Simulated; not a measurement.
# Collinear magnetic orders of CrSe2

Aim: find out whether CrSe2 carries moments, and which collinear order costs least.

Program: an electronic-structure code. Level of theory: PBE with U = 3.5 eV on Cr d; plane-wave spin-polarised DFT, collinear, PAW, self-consistent single point; PAW set soft_1. Results are calculated unless marked as measured.

### 1. Set-up

Symmetry: P-3m1, No. 164, trigonal system. The conventional cell has a = 3.528 Å, b = 3.528 Å, c = 5.773 Å, α = 90.00°, β = 90.00°, γ = 120.00°. Cr has 6 Se at 2.49 Å nearest. Se has 3 Cr at 2.49 Å nearest. Farther neighbours and most contacts between anions are not listed.

### 2. Start 1: ferro +

A self-consistent run from these starting moments shows which magnetic state they lead to.

All moments start parallel, the simplest order.

Contents of input.yaml:

```yaml
crystal:
  lattice:
    - [3.5280658036, 0.0, 0.0]
    - [-1.7640329018, 3.0553946121, 0.0]
    - [0.0, 0.0, 5.7730268628]
  atoms:
    - { symbol: Cr, position: [0.0, 0.0, 0.0], spin: 3.0 }
    - { symbol: Se, position: [0.66666667, 0.33333333, 0.75285101] }
    - { symbol: Se, position: [0.33333333, 0.66666667, 0.24714899] }
magnetization:
  spin_polarized: true
kpoints:
  mp_grid: { grid: [8, 8, 4] }
hamiltonian:
  xc: pbe
  hubbard:
    sites: [{ species: Cr, l: d, u_eff: 3.5 }]
    projectors: ortho-atomic
  pseudopotentials: { kind: paw, paw: { folder: soft_1 } }
scf:
  occupations: { method: fermi_dirac, width: 0.05 }
checkpoint:
  write: ground.run
  compress: false
  write_wavefunctions: false
  write_every: 100000
```

Command:

```console
$ dft run input.yaml --threads 4 --pin off --max-ram 8192MiB --backend cpu --events-out ev --progress --plain --runs-dir out
```

Numbers of over 12 decimals in the logs are rounded to 6 here.

The program printed:

```text
Engine: dft, x86_64-unknown-linux-gnu
Pseudopotentials: kind: paw
Pseudopotential: Cr, paw, valence charge 14, recommended cutoff 420 eV (normal), soft_1/Cr.paw
Pseudopotential: Se, paw, valence charge 16, recommended cutoff 420 eV (normal), soft_1/Se.paw
Functional definition: PBE
  parameter kappa = 0.804
  parameter beta = 0.066725
  exchange = pbe_x(kappa = kappa, mu = beta*pi^2/3)
  correlation = pbe_c(beta = beta)
Crystal: 3 atoms, lattice volume = 62.231 Å³
Basis set: ecut = 420 eV, 1213 PW (Γ)
Bands: 30, of which v1, the nominal top of the filled ones, is band 23 counted from 1 (22 counted from 0)
Symmetry: 12 space group operations
Space group: P-3m1 (ITA 164), of the structure as read, at distance tolerance 4.0e-5 Å
Magnetic group: BNS 164.85 (UNI 1315), of the structure as read, at distance tolerance 4.0e-5 Å
k-points: 35 of 256
Non-local potential: Cr, projectors of the file, l = 0: 3, l = 1: 2, l = 2: 3, l = 3: 1
Non-local potential: Se, projectors of the file, l = 0: 2, l = 1: 2, l = 2: 3, l = 3: 1
PAW form: soft (Blöchl's): semilocal exchange-correlation on the pseudo side does not see the compensation charge
PAW one-centre angular grid: Cr, 590 points (default); XC on 64 Gauss nodes
PAW one-centre angular grid: Se, 590 points (default); XC on 64 Gauss nodes
Initial density: superposition of atomic densities (chi_scale 0.1, normalization cell, long waves kept (reshape's long-wave potential 0.06 eV rms))
Starting moments: Σ|m| = 3 μB on 1 of 3 sites
Initial wavefunctions: pseudopotential atomic-orbital guess
Functional: x = pbe(κ = 0.804, μ = 0.219515), c = pbe(β = 0.066725)
SCF iter   1: F=—  HF=-14314.663617 eV  |F-HF|=—  |Δ(HF+E_count)|=         —  Δρ=3.07e-2 (↑3.07e-2 ↓2.62e-2)  dr2=2.22e0  dr2_m=2.22e-1  M=2.647 μB ∫|m|=3.856 μB  β_m=1.00  ethr=3.10e-3  ⟨swp⟩=5.4  Hψ=7775  notcnv=0
preconditioner: auto → Kerker (q_TF=auto, 2.594 Å⁻¹)  [metal: Δε(μ)=0.102 eV  Ē_g=9.614 eV  σ=0.050 eV  W_gap=0.47  n_scr=22 (ndim 8)  ℏωp=20.0 eV  f_vac=0.020  D(μ)=1.04/eV (n_scr^D=2)]
spin=Collinear: Kerker preconditioning applied to the charge; magnetization (m = ρ↑ − ρ↓) channel mixes plain (no charge-response kernel on spin).
SCF iter   2: F=—  HF=-14314.997752 eV  |F-HF|=—  |Δ(HF+E_count)|=   3.34e-1  Δρ=1.72e-2 (↑1.72e-2 ↓1.63e-2)  dr2=1.36e0  dr2_m=1.07e-2  M=2.571 μB ∫|m|=4.141 μB  β_m=1.00  ethr=3.10e-3  ⟨swp⟩=2.0  Hψ=3024  notcnv=0  defer=120
SCF iter   3: F=—  HF=-14314.767257 eV  |F-HF|=—  |Δ(HF+E_count)|=   2.30e-1  Δρ=4.27e-3 (↑3.70e-3 ↓4.27e-3)  dr2=9.78e-2  dr2_m=1.78e-3  M=2.512 μB ∫|m|=4.233 μB  β_m=1.00  ethr=2.97e-3  ⟨swp⟩=2.4  Hψ=2941  notcnv=0  defer=120
SCF iter   4: F=—  HF=-14314.817417 eV  |F-HF|=—  |Δ(HF+E_count)|=   5.02e-2  Δρ=3.29e-3 (↑3.29e-3 ↓3.10e-3)  dr2=4.45e-2  dr2_m=4.32e-4  M=2.517 μB ∫|m|=4.260 μB  β_m=1.00  ethr=2.13e-4  ⟨swp⟩=2.3  Hψ=3171  notcnv=0  defer=122
SCF iter   5: F=—  HF=-14314.850536 eV  |F-HF|=—  |Δ(HF+E_count)|=   3.31e-2  Δρ=1.45e-3 (↑1.45e-3 ↓1.41e-3)  dr2=9.69e-3  dr2_m=1.08e-4  M=2.526 μB ∫|m|=4.246 μB  β_m=0.30  ethr=9.68e-5  ⟨swp⟩=2.9  Hψ=3873  notcnv=0  defer=124
Mixer restart at iter 5: flushing history
spin-set hold released at iteration 5 (site moments contracting): the magnetisation degrees of freedom join the quasi-Newton model from the next iteration; the mixer history was flushed
SCF iter   6: F=—  HF=-14314.872684 eV  |F-HF|=—  |Δ(HF+E_count)|=   2.21e-2  Δρ=1.56e-3 (↑1.56e-3 ↓1.22e-3)  dr2=6.86e-3  dr2_m=3.54e-4  M=2.531 μB ∫|m|=4.224 μB  β_m=0.65  ethr=2.11e-5  ⟨swp⟩=1.2  Hψ=2071  notcnv=0  defer=124
SCF iter   7: F=—  HF=-14314.905622 eV  |F-HF|=—  |Δ(HF+E_count)|=   3.29e-2  Δρ=1.29e-3 (↑1.10e-3 ↓1.29e-3)  dr2=3.26e-3  dr2_m=4.36e-4  M=2.555 μB ∫|m|=4.147 μB  β_m=0.68  ethr=1.49e-5  ⟨swp⟩=2.1  Hψ=3164  notcnv=0  defer=124
SCF iter   8: F=—  HF=-14314.907306 eV  |F-HF|=—  |Δ(HF+E_count)|=   1.68e-3  Δρ=2.07e-3 (↑2.07e-3 ↓5.03e-4)  dr2=2.22e-3  dr2_m=8.46e-4  M=2.553 μB ∫|m|=4.107 μB  β_m=0.84  ethr=7.09e-6  ⟨swp⟩=2.3  Hψ=3602  notcnv=0  defer=124
SCF iter   9: F=—  HF=-14314.908324 eV  |F-HF|=—  |Δ(HF+E_count)|=   1.02e-3  Δρ=4.58e-4 (↑4.14e-4 ↓4.58e-4)  dr2=4.70e-4  dr2_m=6.46e-5  M=2.560 μB ∫|m|=4.087 μB  β_m=0.73  ethr=4.83e-6  ⟨swp⟩=2.0  Hψ=3787  notcnv=0  defer=124
SCF iter  10: F=—  HF=-14314.908248 eV  |F-HF|=—  |Δ(HF+E_count)|=   7.54e-5  Δρ=2.07e-4 (↑1.73e-4 ↓2.07e-4)  dr2=2.02e-4  dr2_m=1.73e-6  M=2.563 μB ∫|m|=4.065 μB  β_m=0.85  ethr=1.02e-6  ⟨swp⟩=2.0  Hψ=3572  notcnv=0  defer=124
SCF iter  11: F=—  HF=-14314.908249 eV  |F-HF|=—  |Δ(HF+E_count)|=   8.51e-7  Δρ=1.09e-4 (↑1.09e-4 ↓3.72e-5)  dr2=2.98e-5  dr2_m=1.13e-6  M=2.563 μB ∫|m|=4.057 μB  β_m=0.88  ethr=4.38e-7  ⟨swp⟩=2.1  Hψ=2593  notcnv=0  defer=124
SCF iter  12: F=—  HF=-14314.908248 eV  |F-HF|=—  |Δ(HF+E_count)|=   9.09e-7  Δρ=2.53e-5 (↑2.31e-5 ↓2.53e-5)  dr2=1.98e-6  dr2_m=2.20e-7  M=2.562 μB ∫|m|=4.056 μB  β_m=0.94  ethr=6.49e-8  ⟨swp⟩=1.9  Hψ=2258  notcnv=0  defer=124
SCF iter  13: F=—  HF=-14314.908249 eV  |F-HF|=—  |Δ(HF+E_count)|=   1.01e-6  Δρ=3.51e-5 (↑3.51e-5 ↓9.20e-6)  dr2=1.60e-6  dr2_m=1.04e-7  M=2.562 μB ∫|m|=4.057 μB  β_m=0.97  ethr=4.30e-9  ⟨swp⟩=2.0  Hψ=2491  notcnv=0  defer=124
iter 14 met the thresholds in force, and the SCF goes on: an eigenvalue changes by 0.63 meV, over its tolerance of 0.50 meV (output.eigenvalues, Limitations)
SCF iter  14: F=-14314.908249 eV  HF=-14314.908249 eV  |F-HF|=9.41e-9  |Δ(HF+E_count)|=   7.25e-8  Δρ=2.44e-6 (↑2.42e-6 ↓2.44e-6)  dr2=1.95e-8  dr2_m=2.92e-10  M=2.562 μB ∫|m|=4.057 μB  β_m=0.98  ethr=2.17e-10  ⟨swp⟩=1.7  Hψ=5130  notcnv=0
SCF iter  15: F=-14314.908249 eV  HF=-14314.908249 eV  |F-HF|=1.11e-9  |Δ(HF+E_count)|=   3.31e-9  Δρ=9.56e-7 (↑9.56e-7 ↓6.18e-7)  dr2=2.03e-9  dr2_m=4.04e-11  M=2.562 μB ∫|m|=4.057 μB  ethr=4.24e-11  ⟨swp⟩=1.0  Hψ=4806  notcnv=0
SCF 1 converged in 15 iterations: F = -14314.908249 eV  dr2 = 2.03e-9
  greatest PAW one-centre occupation: 1.000 electrons in one spin orbital (limit 2), on the Cr atom at site 0 (counted from 0), in its partial waves of l = 0
SCF converged after 15 iterations
an eigenvalue changed by more than its tolerance at an iteration that met the thresholds in force, so the SCF went on 1 time: the last check found none over its tolerance
Magnetization: 2.5623 μB (24.2811 up, 21.7189 down)
Absolute magnetization: 4.0410 μB (∫|ρ↑−ρ↓|, with the PAW one-centre terms)
Spin contamination: 0.4817 ħ² per cell (⟨S²⟩ above its minimum at these occupations)
Per-site moments (μB) at R_I (Å): [(2.965081, 1.025860), (-0.260989, 1.025860), (-0.260989, 1.025860)]
Free energy (F): -14314.908249 eV
Harris-Foulkes:  -14314.908249 eV  (|F-HF|=1.11e-9)
Internal energy: -14314.899388 eV  (E = F + TS)
E sigma→0 (E₀):  -14314.903819 eV
Entropy (-TS):   -0.008861 eV (-2.954 meV/atom)
Fermi energy:    9.024745 eV
--- Per-component energies (eV) ---
  E_band       = -999.314571
  E_kinetic    = 522.800076
  E_local      = -7020.750514  (includes V_loc(G=0)·N_el)
  E_nonlocal   = -660.699802
  E_hartree    = 3571.599714
  E_xc         = -285.153301
  E_vxc        = -326.919276  (∫ρ·V_xc dr)
  E_hubbard    = 2.062743  (on-site DFT+U / exact-exchange correction)
  E_vhub       = -4.420517  (the Hubbard potential's part of the band-sum identity)
  E_paw        = -5483.140782  (= ΣΔE_a)
  E_vpaw       = -652.524972  (= ΣTr[D̂ρ^β])
  E_aug_tail   = 0.000069  (compensation charges beyond the density's cutoff)
  E_ewald      = -4961.617592
  E_smearing   = -0.008861  (= −TS)
  E_closure    = 0.000000  (closes the sum)
  Σ components = -14314.908249   (vs F -14314.908249, Δ=0.00e0)
Occupation matrices written to <dir>
```

Run time: 2 s. Hardware: 4 threads of AMD EPYC 9R45, shared host; peak memory 0.49 GiB.

In the SCF lines HF is the Harris–Foulkes energy and dr2 the Hartree energy of the density residual, in eV; the loop may stop once dr2 is under the threshold and the program's other checks hold. Hψ counts applications of the Hamiltonian.

Site moment by atom:

| atom | site moment (μB) |
| --- | --- |
| Cr1 | 2.97 |
| Se2 | -0.26 |
| Se3 | -0.26 |

The run ends ferromagnetic, with moments up to 2.97 μB.

### 3. Start 2: antiferro q=(0,0,1/2) +−

Wavevectors q are in fractions of the reciprocal vectors of the first cell as typed.

Now an order with opposed moments, at the same cutoff and smearing.

The shells start from the occupation matrices of the lowest run so far, in the hope that the orders share one orbital state.

The cell is doubled to 6 atoms to hold this order.

Contents of input.yaml:

```yaml
crystal:
  lattice:
    - [3.5280658036, 0.0, 0.0]
    - [-1.7640329018, 3.0553946121, 0.0]
    - [0.0, 0.0, 11.5460537256]
  atoms:
    - { symbol: Cr, position: [0.0, 0.0, 0.0], spin: 3.0 }
    - { symbol: Cr, position: [0.0, 0.0, 0.5], spin: -3.0 }
    - { symbol: Se, position: [0.66666667, 0.33333333, 0.376425505] }
    - { symbol: Se, position: [0.66666667, 0.33333333, 0.876425505] }
    - { symbol: Se, position: [0.33333333, 0.66666667, 0.123574495] }
    - { symbol: Se, position: [0.33333333, 0.66666667, 0.623574495] }
magnetization:
  spin_polarized: true
kpoints:
  mp_grid: { grid: [8, 8, 2] }
hamiltonian:
  xc: pbe
  hubbard:
    occupation_matrices:
      a0_more:
        matrix:
          - [0.9673, 0.0, 0.0, 0.0, 0.0]
          - [0.0, 0.7149, 0.0, 0.0, -0.1679]
          - [0.0, 0.0, 0.7149, -0.1679, 0.0]
          - [0.0, 0.0, -0.1679, 0.853, 0.0]
          - [0.0, -0.1679, 0.0, 0.0, 0.853]
      a0_less:
        matrix:
          - [0.0668, 0.0, 0.0, 0.0, 0.0]
          - [0.0, 0.2146, 0.0, 0.0, 0.1026]
          - [0.0, 0.0, 0.2146, 0.1026, 0.0]
          - [0.0, 0.0, 0.1026, 0.1422, 0.0]
          - [0.0, 0.1026, 0.0, 0.0, 0.1422]
    sites:
      - { site: 0, l: d, u_eff: 3.5, starting_ns: [{ spin: up, occupation_matrix: a0_more }, { spin: down, occupation_matrix: a0_less }] }
      - { site: 1, l: d, u_eff: 3.5, starting_ns: [{ spin: up, occupation_matrix: a0_less }, { spin: down, occupation_matrix: a0_more }] }
    projectors: ortho-atomic
  pseudopotentials: { kind: paw, paw: { folder: soft_1 } }
scf:
  occupations: { method: fermi_dirac, width: 0.05 }
  lower_state_search: "off"
checkpoint:
  write: ground.run
  compress: false
  write_wavefunctions: false
  write_every: 100000
output:
  write_density: true
  write_potential: true
  elf: true
  volumetric_format: npy
```

The program printed:

```text
[...]
Crystal: 6 atoms, lattice volume = 124.462 Å³
Basis set: ecut = 420 eV, 2409 PW (Γ)
Bands: 59, of which v1, the nominal top of the filled ones, is band 46 counted from 1 (45 counted from 0)
Symmetry: 12 space group operations
[...]
k-points: 20 of 128
[...]
Starting moments: Σ|m| = 6 μB on 2 of 6 sites
Starting magnetic order: antiferromagnet; a translation exchanges its spin sublattices: spin-degenerate at every k-point
[...]
SCF iter   1: F=—  HF=-28629.849350 eV  |F-HF|=—  |Δ(HF+E_count)|=         —  Δρ=2.96e-2 (↑2.96e-2 ↓2.96e-2)  dr2=4.05e0  dr2_m=4.91e-1  M=0.000 μB ∫|m|=7.428 μB  β_m=1.00  ethr=3.10e-3  ⟨swp⟩=5.3  Hψ=3808  notcnv=0  defer=20
[...]
spin=Collinear: Resta preconditioning applied to the charge; magnetization (m = ρ↑ − ρ↓) channel mixes plain (no charge-response kernel on spin).
SCF iter   2: F=—  HF=-28630.156541 eV  |F-HF|=—  |Δ(HF+E_count)|=   3.07e-1  Δρ=1.65e-2 (↑1.65e-2 ↓1.65e-2)  dr2=1.84e0  dr2_m=1.59e-2  M=0.000 μB ∫|m|=7.930 μB  β_m=1.00  ethr=3.10e-3  ⟨swp⟩=2.0  Hψ=1517  notcnv=0  defer=106
[...]
SCF iter  14: F=-28629.817102 eV  HF=-28629.817102 eV  |F-HF|=8.00e-9  |Δ(HF+E_count)|=   1.52e-8  Δρ=1.99e-6 (↑1.99e-6 ↓1.99e-6)  dr2=1.24e-8  dr2_m=1.97e-9  M=0.000 μB ∫|m|=8.216 μB  ethr=1.09e-10  ⟨swp⟩=2.2  Hψ=2225  notcnv=0
SCF 1 converged in 14 iterations: F = -28629.817102 eV  dr2 = 1.24e-8
[...]
SCF converged after 14 iterations
Magnetization: 0.0000 μB (46.0000 up, 46.0000 down)
Absolute magnetization: 8.1855 μB (∫|ρ↑−ρ↓|, with the PAW one-centre terms)
[...]
Per-site moments (μB) at R_I (Å): [(3.004034, 1.025860), (-3.004034, 1.025860), (0.256003, 1.025860), (-0.256003, 1.025860), (-0.256003, 1.025860), (0.256003, 1.025860)]
Free energy (F): -28629.817102 eV
[...]
Internal energy: -28629.798946 eV  (E = F + TS)
E sigma→0 (E₀):  -28629.808024 eV
Entropy (-TS):   -0.018156 eV (-3.026 meV/atom)
Fermi energy:    9.121733 eV
[...]
--- Specified on-site occupations, and those of the state reported ---
  electrons in the specified blocks: 9.7670 specified, 9.7587 found
  site 1 (l=d) ↑: largest change of an orbital's occupation 0.0094; electrons 0.7804 specified, 0.7567 found; spectral distance 0.0135
  site 0 (l=d) ↓: largest change of an orbital's occupation 0.0094; electrons 0.7804 specified, 0.7567 found; spectral distance 0.0135
[...]
--- Band table (eV; the first three rows and the last of 40) ---
  k-point 0 ↑: bands = [... 42 lower, 9.6701, 9.6701, 10.0692, 10.0692, 10.0965, 12.1609, 12.1609, 12.4750, ... 9 higher]
  k-point 1 ↑: bands = [... 42 lower, 9.1256, 9.6985, 9.6985, 10.0344, 10.0344, 12.1889, 12.1889, 12.4625, ... 9 higher]
  k-point 2 ↑: bands = [... 42 lower, 8.6793, 9.3341, 9.5128, 9.9040, 9.9552, 11.4600, 12.0344, 12.4410, ... 9 higher]
  k-point 19 ↓: bands = [... 42 lower, 7.2063, 7.3138, 7.5830, 8.1556, 8.5232, 10.9827, 11.3139, 12.9526, ... 9 higher]
Occupation matrices written to <dir>
```

Wall time 1.4 s (4 threads); peak memory 0.68 GiB; 4.8 s of CPU time.

Site moment by atom:

| atom | site moment (μB) |
| --- | --- |
| Cr1 | 3.00 |
| Cr2 | -3.00 |
| Se3 | 0.26 |
| Se4 | -0.26 |
| Se5 | -0.26 |
| Se6 | 0.26 |

The run ends antiferromagnetic, with moments up to 3.00 μB, 0.101 meV an atom below the first run in free energy.

(Part 1 of 2 ends here.)

[Logs and program files are shortened in this print: banners, set-up blocks, solver, clock and traceback lines can be left out without a mark of their own.]

[Logs are printed without paths, hosts, clocks, repeated set-up lines and the standing remarks that a program may print on its own settings, such as how far it seeks lower states.]

[Hosts, paths, dates, database ids (printed as entryN), source tags and the programs' standing remarks are cut or masked in the printed files.]

[Where a cell is said to come from a database of computed structures, the database is the Materials Project.]
